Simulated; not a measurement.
## CdSe: gap against volume, fitted and tested on a withheld row

System: CdSe, 1 Cd and 1 Se in the cell, space group F-43m. From the study “CdSe: band edges against volume”.

Method: DFT LDA, scalar-relativistic, plane waves, PAW. Settings shared by all rows: cutoff 420 eV, 10×10×10 k-mesh, Gaussian occupations, smearing width 0.01 eV. A parabola through the 4 points from -3.0 to 4.1 GPa with the conduction minimum at Γ gives a gap of 0.40 eV and a slope of 35 meV/GPa at zero pressure. Semilocal functionals usually give gaps that are too small, and light masses that are too light along with them. Spin–orbit coupling is left out, which can shift and split bands of the heavier elements.

Each row is one run; the cell is scaled evenly and the fractional positions agree within 0.0002.

Results; the value marked ? is withheld (times on 4 threads of Arm Neoverse V2, shared host):

| volume (Å³/atom) | gap (eV) | time |
| --- | --- | --- |
| 23.04 | 0.7145 | 2.5 s |
| 24.395 | 0.6096 | 2.6 s |
| 25.479 | 0.5264 | 2.7 s |
| 26.292 | ? | 2.8 s |
| 27.919 | 0.3459 | 2.9 s |
| 28.732 | 0.2886 | 3 s |

Choose a law, fit it, and give the withheld gap (volume = 26.292 Å³/atom).

**Law.** While the same band edges bound the gap, it moves smoothly with the deformation; a parabola in u = ln(V/26.292) holds the slope and its change. In symbols, E_g = c0 + c1 u + c2 u², with gap in eV.

**Fit.** Least squares on 5 rows gives c0 = 0.465646, c1 = -1.95417 and c2 = -0.512705.

| volume (Å³/atom) | u | computed | fit | computed − fit |
| --- | --- | --- | --- | --- |
| 23.04 | -0.13203 | 0.7145 | 0.71472 | -0.00022 |
| 24.395 | -0.074887 | 0.6096 | 0.60911 | 0.00049 |
| 25.479 | -0.03141 | 0.5264 | 0.52652 | -0.00012 |
| 27.919 | 0.060043 | 0.3459 | 0.34646 | -0.00056 |
| 28.732 | 0.088747 | 0.2886 | 0.28818 | 0.00042 |

The slope at u = 0 is -1.95 eV per unit of ln V, the volume deformation potential of the gap.

**Prediction.** At volume = 26.292 Å³/atom, u = 0, so the law predicts 0.46565 eV. The computed value is 0.4649 eV, 0.00075 below the prediction (0.2 % of it). The row lies between fitted rows, so this is an interpolation. The miss is 1.9 times the rms residual of the fit, 0.00040.

[Hosts, paths, dates, database ids (printed as entryN), source tags and the programs' standing remarks are cut or masked in the printed files.]
